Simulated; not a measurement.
# AlN (P6_3mc): V_N-Pt_Al, q = +1

Wanted: the geometry of V_N-Pt_Al at charge +1 in AlN (P6_3mc), and the states that it brings. We take a cell of 72 host atoms with 1 site emptied and Pt put on another atom's site.

Main program and level: unnamed code; plane-wave PAW DFT, r2SCAN; relaxation and single points of a defect supercell at fixed charge in a uniform background.

### 1. The starting structure

The cell holds 71 atoms: 35 Al, 35 N and 1 Pt. Cell: a = 9.320 Å, b = 9.320 Å, c = 9.956 Å, α = 90.0°, β = 90.0°, γ = 120.0°. It derives from AlN (space group P6_3mc). Nearest the centre at fractional (0.667, 0.500, 0.470): Pt57 at 0.94 Å, Al33 at 2.37 Å, N63 at 2.37 Å, Al26 at 2.39 Å, N66 at 2.39 Å, N58 at 2.39 Å, Al34 at 2.39 Å, N59 at 2.92 Å. The cell carries charge +1.

As a file:

```xyz
71
Lattice="9.3196 0.0000 0.0000 -4.6598 8.0710 0.0000 0.0000 0.0000 9.9565" Properties=species:S:1:pos:R:3 pbc="T T T"
Al    1.5533    0.8968    2.4852
Al    0.0000    1.7936    4.9743
N     1.5533    0.8968    4.3848
N     0.0000    1.7936    1.8957
Al    1.5533    0.8968    7.4634
Al    0.0000    1.7936    9.9525
N     1.5533    0.8968    9.3631
N     0.0000    1.7936    6.8739
Al    0.0000    3.5871    2.4852
Al   -1.5533    4.4839    4.9743
N     0.0000    3.5871    4.3848
N    -1.5533    4.4839    1.8957
Al    0.0000    3.5871    7.4634
Al   -1.5533    4.4839    9.9525
N     0.0000    3.5871    9.3631
N    -1.5533    4.4839    6.8739
Al   -1.5533    6.2774    2.4852
Al   -3.1065    7.1742    4.9743
N    -1.5533    6.2774    4.3848
N    -3.1065    7.1742    1.8957
Al   -1.5533    6.2774    7.4634
Al   -3.1065    7.1742    9.9525
N    -1.5533    6.2774    9.3631
N    -3.1065    7.1742    6.8739
Al    4.6598    0.8968    2.4852
Al    3.1065    1.7936    4.9743
N     4.6598    0.8968    4.3848
N     3.1065    1.7936    1.8957
Al    4.6598    0.8968    7.4634
Al    3.1065    1.7936    9.9525
N     4.6598    0.8968    9.3631
N     3.1065    1.7936    6.8739
Al    3.1065    3.5871    2.4852
Al    1.5533    4.4839    4.9743
N     1.5533    4.4839    1.8957
Al    3.1065    3.5871    7.4634
Al    1.5533    4.4839    9.9525
N     3.1065    3.5871    9.3631
N     1.5533    4.4839    6.8739
Al    1.5533    6.2774    2.4852
Al    0.0000    7.1742    4.9743
N     1.5533    6.2774    4.3848
N     0.0000    7.1742    1.8957
Al    1.5533    6.2774    7.4634
Al    0.0000    7.1742    9.9525
N     1.5533    6.2774    9.3631
N     0.0000    7.1742    6.8739
Al    7.7663    0.8968    2.4852
Al    6.2130    1.7936    4.9743
N     7.7663    0.8968    4.3848
N     6.2130    1.7936    1.8957
Al    7.7663    0.8968    7.4634
Al    6.2130    1.7936    9.9525
N     7.7663    0.8968    9.3631
N     6.2130    1.7936    6.8739
Al    6.2130    3.5871    2.4852
Pt    4.6598    4.4839    4.9743
N     6.2130    3.5871    4.3848
N     4.6598    4.4839    1.8957
Al    6.2130    3.5871    7.4634
Al    4.6598    4.4839    9.9525
N     6.2130    3.5871    9.3631
N     4.6598    4.4839    6.8739
Al    4.6598    6.2774    2.4852
Al    3.1065    7.1742    4.9743
N     4.6598    6.2774    4.3848
N     3.1065    7.1742    1.8957
Al    4.6598    6.2774    7.4634
Al    3.1065    7.1742    9.9525
N     4.6598    6.2774    9.3631
N     3.1065    7.1742    6.8739
```

The host's dielectric constants go in as inputs: (4.49, 4.49, 4.72) for the electrons alone, (8.15, 8.15, 9.65) with the ions, computed on the host (DFPT, PBEsol, on the r2SCAN cell), and a cell off the functional's own equilibrium shifts the ionic part.

The cell's shortest repeat is 9.3 Å.

Spin is on, and the cell's moment is fixed at 1 μB.

### 2. Geometry, r2SCAN

Each atom starts 0.05 Å or so off its site in a random direction: a symmetric start keeps its symmetry, and would miss off-centre moves and Jahn–Teller distortions. Forces are taken at one point at (¼, ¼, ¼). The cell holds 1 electron fewer than the neutral one, with a uniform background that keeps it neutral on the whole. The electron count is odd, so at least one spin is unpaired; this run locks the moment at 1 μB.

qp1_M1.relax/input.yaml reads:

```yaml
crystal:
  lattice:
    - [9.31956554, 9.0e-08, 0.0]
    - [-4.65978284, 8.07098046, 0.0]
    - [0.0, 0.0, 9.95647772]
  atoms:
    - { symbol: Al, position: [0.22222222, 0.11111111, 0.24960167] }
    - { symbol: Al, position: [0.11111111, 0.22222222, 0.49960167] }
    - { symbol: "N", position: [0.22222222, 0.11111111, 0.44039833] }
    - { symbol: "N", position: [0.11111111, 0.22222222, 0.19039833] }
    - { symbol: Al, position: [0.22222222, 0.11111111, 0.74960167] }
    - { symbol: Al, position: [0.11111111, 0.22222222, 0.99960167] }
    - { symbol: "N", position: [0.22222222, 0.11111111, 0.94039833] }
    - { symbol: "N", position: [0.11111111, 0.22222222, 0.69039833] }
    - { symbol: Al, position: [0.22222222, 0.44444444, 0.24960167] }
    - { symbol: Al, position: [0.11111111, 0.55555556, 0.49960167] }
    - { symbol: "N", position: [0.22222222, 0.44444444, 0.44039833] }
    - { symbol: "N", position: [0.11111111, 0.55555556, 0.19039833] }
    - { symbol: Al, position: [0.22222222, 0.44444444, 0.74960167] }
    - { symbol: Al, position: [0.11111111, 0.55555556, 0.99960167] }
    - { symbol: "N", position: [0.22222222, 0.44444444, 0.94039833] }
    - { symbol: "N", position: [0.11111111, 0.55555556, 0.69039833] }
    - { symbol: Al, position: [0.22222222, 0.77777778, 0.24960167] }
    - { symbol: Al, position: [0.11111111, 0.88888889, 0.49960167] }
    - { symbol: "N", position: [0.22222222, 0.77777778, 0.44039833] }
    - { symbol: "N", position: [0.11111111, 0.88888889, 0.19039833] }
    - { symbol: Al, position: [0.22222222, 0.77777778, 0.74960167] }
    - { symbol: Al, position: [0.11111111, 0.88888889, 0.99960167] }
    - { symbol: "N", position: [0.22222222, 0.77777778, 0.94039833] }
    - { symbol: "N", position: [0.11111111, 0.88888889, 0.69039833] }
    - { symbol: Al, position: [0.55555556, 0.11111111, 0.24960167] }
    - { symbol: Al, position: [0.44444444, 0.22222222, 0.49960167] }
    - { symbol: "N", position: [0.55555556, 0.11111111, 0.44039833] }
    - { symbol: "N", position: [0.44444444, 0.22222222, 0.19039833] }
    - { symbol: Al, position: [0.55555556, 0.11111111, 0.74960167] }
    - { symbol: Al, position: [0.44444444, 0.22222222, 0.99960167] }
    - { symbol: "N", position: [0.55555556, 0.11111111, 0.94039833] }
    - { symbol: "N", position: [0.44444444, 0.22222222, 0.69039833] }
    - { symbol: Al, position: [0.55555556, 0.44444444, 0.24960167] }
    - { symbol: Al, position: [0.44444444, 0.55555556, 0.49960167] }
    - { symbol: "N", position: [0.44444444, 0.55555556, 0.19039833] }
    - { symbol: Al, position: [0.55555556, 0.44444444, 0.74960167] }
    - { symbol: Al, position: [0.44444444, 0.55555556, 0.99960167] }
    - { symbol: "N", position: [0.55555556, 0.44444444, 0.94039833] }
    - { symbol: "N", position: [0.44444444, 0.55555556, 0.69039833] }
    - { symbol: Al, position: [0.55555556, 0.77777778, 0.24960167] }
    - { symbol: Al, position: [0.44444444, 0.88888889, 0.49960167] }
    - { symbol: "N", position: [0.55555556, 0.77777778, 0.44039833] }
    - { symbol: "N", position: [0.44444444, 0.88888889, 0.19039833] }
    - { symbol: Al, position: [0.55555556, 0.77777778, 0.74960167] }
    - { symbol: Al, position: [0.44444444, 0.88888889, 0.99960167] }
    - { symbol: "N", position: [0.55555556, 0.77777778, 0.94039833] }
    - { symbol: "N", position: [0.44444444, 0.88888889, 0.69039833] }
    - { symbol: Al, position: [0.88888889, 0.11111111, 0.24960167] }
    - { symbol: Al, position: [0.77777778, 0.22222222, 0.49960167] }
    - { symbol: "N", position: [0.88888889, 0.11111111, 0.44039833] }
    - { symbol: "N", position: [0.77777778, 0.22222222, 0.19039833] }
    - { symbol: Al, position: [0.88888889, 0.11111111, 0.74960167] }
    - { symbol: Al, position: [0.77777778, 0.22222222, 0.99960167] }
    - { symbol: "N", position: [0.88888889, 0.11111111, 0.94039833] }
    - { symbol: "N", position: [0.77777778, 0.22222222, 0.69039833] }
    - { symbol: Al, position: [0.88888889, 0.44444444, 0.24960167] }
    - { symbol: Pt, position: [0.77777778, 0.55555556, 0.49960167] }
    - { symbol: "N", position: [0.88888889, 0.44444444, 0.44039833] }
    - { symbol: "N", position: [0.77777778, 0.55555556, 0.19039833] }
    - { symbol: Al, position: [0.88888889, 0.44444444, 0.74960167] }
    - { symbol: Al, position: [0.77777778, 0.55555556, 0.99960167] }
    - { symbol: "N", position: [0.88888889, 0.44444444, 0.94039833] }
    - { symbol: "N", position: [0.77777778, 0.55555556, 0.69039833] }
    - { symbol: Al, position: [0.88888889, 0.77777778, 0.24960167] }
    - { symbol: Al, position: [0.77777778, 0.88888889, 0.49960167] }
    - { symbol: "N", position: [0.88888889, 0.77777778, 0.44039833] }
    - { symbol: "N", position: [0.77777778, 0.88888889, 0.19039833] }
    - { symbol: Al, position: [0.88888889, 0.77777778, 0.74960167] }
    - { symbol: Al, position: [0.77777778, 0.88888889, 0.99960167] }
    - { symbol: "N", position: [0.88888889, 0.77777778, 0.94039833] }
    - { symbol: "N", position: [0.77777778, 0.88888889, 0.69039833] }
  host:
    repeats: [3, 3, 2]
    atoms:
      - { symbol: Al, position: [0.66666667, 0.33333333, 0.49920333] }
      - { symbol: Al, position: [0.33333333, 0.66666667, 0.99920333] }
      - { symbol: "N", position: [0.66666667, 0.33333333, 0.88079667] }
      - { symbol: "N", position: [0.33333333, 0.66666667, 0.38079667] }
total_charge: 1
basis:
  ecutwfc: 500
  xc_grid: 2
hamiltonian:
  xc: r2scan
  pseudopotentials: { kind: paw, paw: { folder: soft_1 } }
kpoints:
  mp_grid: { grid: [1, 1, 1], shift: [0.25, 0.25, 0.25] }
magnetization:
  spin_polarized: true
  initial_magnetization: 1
  spin_locking: { lock_magnetization: hard }
scf:
  occupations: { method: fixed }
  max_iter: 60
output:
  forces: true
  charged_corrections:
    epsilon: [4.49, 4.49, 4.72]
    static_epsilon: [8.15, 8.15, 9.65]
    defect_position: [0.666667, 0.5, 0.47]
relax:
  f_tol: 0.02
  max_steps: 80
  random_displacement: { amplitude: 0.05, seed: 6483 }
checkpoint:
  write: "../qp1_M1.relax.run"
  compress: false
  write_wavefunctions: true
  write_every: 100000
```

Command:

```sh
$ dft run input.yaml --threads 4 --pin off --max-ram 15073MiB --backend cpu --events-out ev --progress --plain --runs-dir out
```

Numbers of over 12 decimals in the logs are rounded to 6 here.

Log:

```text
[... repeated set-up lines and file paths are left out, and long positions are rounded to six places ...]
Warning: This run holds its total moment fixed (magnetization.spin_locking.lock_magnetization: hard) and mixes its density by anderson or broyden (scf.mixing.algorithm, typed or taken by auto). [...]
Engine: dft, aarch64-unknown-linux-gnu
Pseudopotentials: kind: paw
Pseudopotential: Al, paw, valence charge 3, recommended cutoff 500 eV (meta_gga), soft_1/Al.paw
Pseudopotential: N, paw, valence charge 5, recommended cutoff 500 eV (meta_gga), soft_1/N.paw
Pseudopotential: Pt, paw, valence charge 18, recommended cutoff 500 eV (meta_gga), soft_1/Pt.paw
Functional definition: r2SCAN
  parameter k0 = 0.174
  parameter k1 = 0.065
  parameter a1 = 4.9479
  exchange = r2scan_x(k0 = k0, k1 = k1, a1 = a1)
  correlation = r2scan_c
Crystal: 71 atoms, lattice volume = 748.907 Å³
Basis set: ecut = 500 eV, 18913 PW (Γ), exchange–correlation on 144×144×150 points (8 copies of the dense FFT grid, shifted against one another)
Bands: 220, of which v1, the nominal top of the filled ones, is band 149 counted from 1 (148 counted from 0)
Symmetry: 1 space group operations
k-points: 1
Non-local potential: Al, projectors of the file, l = 0: 2, l = 1: 2, l = 2: 1
Non-local potential: N, projectors of the file, l = 0: 2, l = 1: 2, l = 2: 1
Non-local potential: Pt, projectors of the file, l = 0: 3, l = 1: 2, l = 2: 2, l = 3: 1
PAW form: soft (Blöchl's): semilocal exchange-correlation on the pseudo side does not see the compensation charge
PAW frozen core: Al, regenerated for the run's functional (the file was generated under x = pbe(κ = 0.804, μ = 0.219515), c = pbe(β = 0.066725))
PAW frozen core: N, regenerated for the run's functional (the file was generated under x = pbe(κ = 0.804, μ = 0.219515), c = pbe(β = 0.066725))
PAW frozen core: Pt, regenerated for the run's functional (the file was generated under x = pbe(κ = 0.804, μ = 0.219515), c = pbe(β = 0.066725))
PAW one-centre angular grid: Al, 302 points (default); XC on 160 Gauss nodes
PAW one-centre angular grid: N, 302 points (default); XC on 160 Gauss nodes
PAW one-centre angular grid: Pt, 590 points (default); XC on 160 Gauss nodes
Initial density: superposition of atomic densities (chi_scale 0.1, normalization cell, long waves kept (reshape's long-wave potential 0.21 eV rms))
Starting moments: Σ|m| = 1 μB on 71 of 71 sites
Initial wavefunctions: pseudopotential atomic-orbital guess
Functional: x = r2scan, c = r2scan; τ floored in thin density (d = 2e-4 eV/Å³)
SCF iter   1: F=—  HF=-45073.532750 eV  |F-HF|=—  |Δ(HF+E_count)|=         —  Δρ=6.99e-2 (↑6.82e-2 ↓6.99e-2)  dr2=1.75e2  dr2_τ=4.97e0  dr2_m=2.22e-1  M=1.000 μB ∫|m|=1.013 μB  β_m=1.20  ethr=3.10e-3  ⟨swp⟩=5.0  Hψ=1366  notcnv=0  defer=132
preconditioner: auto → Resta (q_TF=auto, 2.339 Å⁻¹)  ε∞=3.4  [insulator: Δε(μ)=0.157 eV  Ē_g=14.965 eV  n_scr=162 (ndim 8)  ℏωp=23.1 eV  f_vac=0.000  ε∞_Penn≈3.4]
spin=Collinear: Resta preconditioning applied to the charge; magnetization (m = ρ↑ − ρ↓) channel mixes plain (no charge-response kernel on spin).
SCF iter   2: F=—  HF=-45038.821802 eV  |F-HF|=—  |Δ(HF+E_count)|=    3.47e1  Δρ=3.53e-2 (↑3.53e-2 ↓3.50e-2)  dr2=4.50e1  dr2_τ=4.59e-1  dr2_m=1.25e-2  M=1.000 μB ∫|m|=1.210 μB  β_m=1.20  ethr=3.10e-3  ⟨swp⟩=3.0  Hψ=758  notcnv=0  defer=139  κ⁻¹=1.0e0(r=1)
SCF iter   3: F=—  HF=-45034.308983 eV  |F-HF|=—  |Δ(HF+E_count)|=    4.51e0  Δρ=1.79e-2 (↑1.79e-2 ↓1.79e-2)  dr2=6.34e0  dr2_τ=6.53e-2  dr2_m=4.95e-3  M=1.000 μB ∫|m|=1.474 μB  β_m=1.20  ethr=3.10e-3  ⟨swp⟩=2.0  Hψ=743  notcnv=0  defer=138  κ⁻¹=6.6e-2(r=2)
SCF iter   4: F=—  HF=-45034.941525 eV  |F-HF|=—  |Δ(HF+E_count)|=   6.33e-1  Δρ=1.17e-2 (↑1.17e-2 ↓1.17e-2)  dr2=2.10e0  dr2_τ=2.99e-2  dr2_m=1.24e-3  M=1.000 μB ∫|m|=1.640 μB  β_m=1.20  ethr=2.13e-3  ⟨swp⟩=2.0  Hψ=460  notcnv=0  defer=139  κ⁻¹=7.4e-3(r=3)
SCF iter   5: F=—  HF=-45035.127606 eV  |F-HF|=—  |Δ(HF+E_count)|=   1.86e-1  Δρ=2.85e-3 (↑2.79e-3 ↓2.85e-3)  dr2=1.39e-1  dr2_τ=3.44e-3  dr2_m=7.25e-4  M=1.000 μB ∫|m|=1.811 μB  β_m=1.20  ethr=7.08e-4  ⟨swp⟩=2.0  Hψ=313  notcnv=0  defer=139  κ⁻¹=8.5e-4(r=4)
SCF iter   6: F=—  HF=-45035.148814 eV  |F-HF|=—  |Δ(HF+E_count)|=   2.12e-2  Δρ=9.41e-4 (↑9.41e-4 ↓9.12e-4)  dr2=1.38e-2  dr2_τ=2.62e-4  dr2_m=2.17e-4  M=1.000 μB ∫|m|=1.824 μB  β_m=1.20  ethr=4.69e-5  ⟨swp⟩=2.5  Hψ=603  notcnv=0  defer=139  κ⁻¹=1.2e-4(r=5)
SCF iter   7: F=—  HF=-45035.151233 eV  |F-HF|=—  |Δ(HF+E_count)|=   2.42e-3  Δρ=6.28e-4 (↑5.96e-4 ↓6.28e-4)  dr2=5.40e-3  dr2_τ=1.20e-4  dr2_m=4.54e-5  M=1.000 μB ∫|m|=1.807 μB  β_m=1.20  ethr=4.64e-6  ⟨swp⟩=3.0  Hψ=607  notcnv=0  defer=139  κ⁻¹=3.1e-5(r=6)
SCF iter   8: F=—  HF=-45035.151910 eV  |F-HF|=—  |Δ(HF+E_count)|=   6.77e-4  Δρ=2.86e-4 (↑2.86e-4 ↓2.30e-4)  dr2=1.25e-3  dr2_τ=2.04e-5  dr2_m=6.25e-5  M=1.000 μB ∫|m|=1.771 μB  β_m=1.20  ethr=1.82e-6  ⟨swp⟩=2.0  Hψ=741  notcnv=0  defer=139  κ⁻¹=6.0e-6(r=7)
SCF iter   9: F=—  HF=-45035.152166 eV  |F-HF|=—  |Δ(HF+E_count)|=   2.56e-4  Δρ=2.03e-4 (↑2.03e-4 ↓1.62e-4)  dr2=8.32e-4  dr2_τ=6.49e-6  dr2_m=1.10e-5  M=1.000 μB ∫|m|=1.756 μB  β_m=1.20  ethr=4.23e-7  ⟨swp⟩=2.0  Hψ=604  notcnv=0  defer=139  κ⁻¹=6.6e-7(r=8)
[...]
relax step   9: F+E_penalty+E_count = -45038.66380779 eV  Δ(F+E_penalty+E_count) = -1.059e-3 eV  max|allowed force component| = 4.391e-2 eV/Å  Δτ_max = 0.0144 Å  (8 SCF iters, dr2 threshold 5.53e-7 eV, accepted)
[...]
relax step  10: F+E_penalty+E_count = -45038.66446164 eV  Δ(F+E_penalty+E_count) = -6.538e-4 eV  max|allowed force component| = 5.613e-3 eV/Å  Δτ_max = 0.0061 Å  (8 SCF iters, accepted)
NSCF: frozen V_eff on 1 k-points
the band table was solved once a step of the walk had ended and its energy, with any forces and stress, was formed, with the checks that follow a solve (2410 applications of the Hamiltonian). They found nothing against the state; [...]
iter 1 solved again at ethr=6.47e-12 eV; its pass at ethr=3.10e-3 eV (dr2=1.92e-8 eV) is discarded
SCF iter   1: F=—  HF=-45038.664462 eV  |F-HF|=—  |Δ(HF+E_count)|=         —  Δρ=1.05e-6 (↑1.04e-6 ↓1.05e-6)  dr2=1.89e-8  dr2_τ=3.08e-10  dr2_m=3.73e-10  M=1.000 μB ∫|m|=2.748 μB  β_m=1.20  ethr=6.47e-12  ⟨swp⟩=1.0  Hψ=1220  notcnv=0
SCF iter   2: F=-45038.664462 eV  HF=-45038.664462 eV  |F-HF|=8.42e-9  |Δ(HF+E_count)|=   7.74e-9  Δρ=7.36e-7 (↑7.36e-7 ↓7.27e-7)  dr2=8.65e-9  dr2_τ=1.34e-10  dr2_m=4.21e-11  M=1.000 μB ∫|m|=2.748 μB  ethr=6.37e-12  ⟨swp⟩=2.5  Hψ=746  notcnv=0
SCF 11 converged in 2 iterations: F = -45038.664462 eV  dr2 = 8.65e-9
NSCF: frozen V_eff on 1 k-points
the band table was solved once a step of the walk had ended and its energy, with any forces and stress, was formed, with the checks that follow a solve (1552 applications of the Hamiltonian). They found nothing against the state; [...]
SCF converged after 2 iterations
Stability not checked: this state was not tested for a lower state beside it, because the mixer in use, unlike msr1, does not test its closes by its own steps (another_mixer; see scf.mixing.algorithm and scf.lower_state_search)
Magnetization: 1.0000 μB (149.0000 up, 148.0000 down)
Absolute magnetization: 2.7888 μB (∫|ρ↑−ρ↓|, with the PAW one-centre terms)
Spin contamination: 0.9941 ħ² per cell (⟨S²⟩ above its minimum at these occupations)
Per-site moments (μB) at R_I (Å): [(-9.570147477512173e-5, 0.775497), (-0.00017873, 0.778840), (0.033538, 0.773098), [... 68 left out ...]
Free energy (F): -45038.664462 eV
Harris-Foulkes:  -45038.664462 eV  (|F-HF|=8.42e-9)
Internal energy: -45038.664462 eV  (E = F + TS)
E sigma→0 (E₀):  -45038.664462 eV
Fermi energy:    7.919637 (↑ 7.642491, ↓ 7.919637) eV
--- Per-component energies (eV) ---
  E_band       = 39.864883
  E_kinetic    = 6096.717918
  E_local      = -10484.951544  (includes V_loc(G=0)·N_el)
  E_nonlocal   = 1731.353999
  E_hartree    = 4027.911414
  E_xc         = -3577.975663
  E_vxc        = -4408.634512  (∫ρ·V_xc dr)
  E_paw        = -30681.991646  (= ΣΔE_a)
  E_vpaw       = -1189.860866  (= ΣTr[D̂ρ^β])
  E_aug_tail   = 0.001164  (compensation charges beyond the density's cutoff)
  E_vtau       = 239.417227  (kinetic-family band-sum trace: ∫τ·v_τ [+ j·A + Jᵃ·Aᵃ] dr)
  E_ewald      = -12146.359933
  E_core_change = -3.370168  (= ΣΔE_core)
  E_smearing   = -0.000000  (= −TS)
  E_closure    = 0.000000  (closes the sum)
  E_deformation_potential = 17.345455  (in the stress; not in F)
  Σ components = -45038.664462   (vs F -45038.664462, Δ=0.00e0)
--- Forces (eV/Å), atoms counted from 1 ---
  atom   1  Al     0.00083566    -0.00017307    -0.00224472
  atom   2  Al    -0.00256782    -0.00140464     0.00001504
  [... 23 atoms left out ...]
  atom  26  Al    -0.00007063    -0.00027376     0.00164395
  [... 6 atoms left out ...]
  atom  33  Al     0.00049726     0.00264433     0.00372697
  atom  34  Al     0.00185255     0.00135590     0.00186169
  [... 1 atom left out ...]
  atom  36  Al     0.00089343     0.00130046    -0.00124612
  [... 20 atoms left out ...]
  atom  57  Pt     0.00427466    -0.00126935    -0.00319358
  atom  58  N      0.00031332     0.00136540    -0.00171368
  atom  59  N     -0.00082937    -0.00011306    -0.00010449
  [... 3 atoms left out ...]
  atom  63  N     -0.00387098    -0.00201013     0.00107281
  atom  64  Al     0.00013564    -0.00069426     0.00472613
  [... 1 atom left out ...]
  atom  66  N     -0.00152388     0.00436625    -0.00345471
  [... 5 atoms left out ...]
  max |Σ_I F_I| component: 1.88e-2 eV/Å
--- Charged-cell corrections in eV (Makov–Payne, q = +1.000 e, ε = [8.150, 8.150, 9.650]) ---
  F (periodic)     = -45038.664462  (uncorrected; the corrections below are reported, never added to it)
  E_corr1          = +0.262777  (monopole, q²α_M/2ε̄L, of the cell on which ε is isotropic)
  F Makov-Payne    = -45038.401684  (F + E_corr1; no measured alignment; for a localised charge, not one spread in a band: unchecked)
  no potential alignment in this run, which stands beside a crystal: run the host's input off dft write-host-input, and read the two finished runs by dft place-levels (neither reads a slab, a wire or a sheet, whose cell leaves a vacuum)
--- Band table (eV) ---
  k-point 0 ↑: bands = ["-92.4656", "-46.1229", "-46.0284", "-45.8505", [... 212 left out ...] "17.9636", "17.9835", "18.0315", "18.0890"]
  k-point 0 ↓: bands = ["-92.3109", "-45.9629", "-45.8425", "-45.6412", [... 212 left out ...] "17.9778", "18.0052", "18.0418", "18.0962"]
--- Relaxed structure (10 steps of the walk, 10 accepted, 0 SCFs on fresh bases) ---
  F+E_penalty+E_count = -45038.66446164 eV   max|allowed force component| = 5.613e-3 eV/Å
  atoms:
    - { symbol: Al, position: [0.224578, 0.112440, 0.250042] }
    - { symbol: Al, position: [0.113350, 0.223067, 0.500761] }
    [... 23 atoms left out ...]
    - { symbol: Al, position: [0.445626, 0.212670, 0.505288] }
    [... 6 atoms left out ...]
    - { symbol: Al, position: [0.563898, 0.448509, 0.236183] }
    - { symbol: Al, position: [0.445793, 0.565691, 0.504861] }
    [... 1 atom left out ...]
    - { symbol: Al, position: [0.553231, 0.442687, 0.751687] }
    [... 20 atoms left out ...]
    - { symbol: Pt, position: [0.714470, 0.523319, 0.484436] }
    - { symbol: N, position: [0.890738, 0.439188, 0.436658] }
    - { symbol: N, position: [0.785076, 0.558793, 0.185880] }
    [... 3 atoms left out ...]
    - { symbol: N, position: [0.775319, 0.553185, 0.696965] }
    - { symbol: Al, position: [0.891655, 0.780355, 0.246656] }
    [... 1 atom left out ...]
    - { symbol: N, position: [0.890723, 0.785678, 0.435670] }
    [... 5 atoms left out ...]
```

The job ended after 4.6 min (4 threads of Arm Neoverse V2, shared host; peak memory 2.7 GiB).

(Continued in part 2 of 2.)

[Logs are printed without paths, hosts, clocks, repeated set-up lines and the standing remarks that a program may print on its own settings, such as how far it seeks lower states.]

[Hosts, paths, dates, database ids (printed as entryN), source tags and the programs' standing remarks are cut or masked in the printed files.]

[A defect's name tells the site on which it was built; relaxed atoms can leave that site.]

[For some hosts the program warned that the k-mesh of the response run may be too coarse for force constants and the static dielectric constant; such warnings are not shown here.]
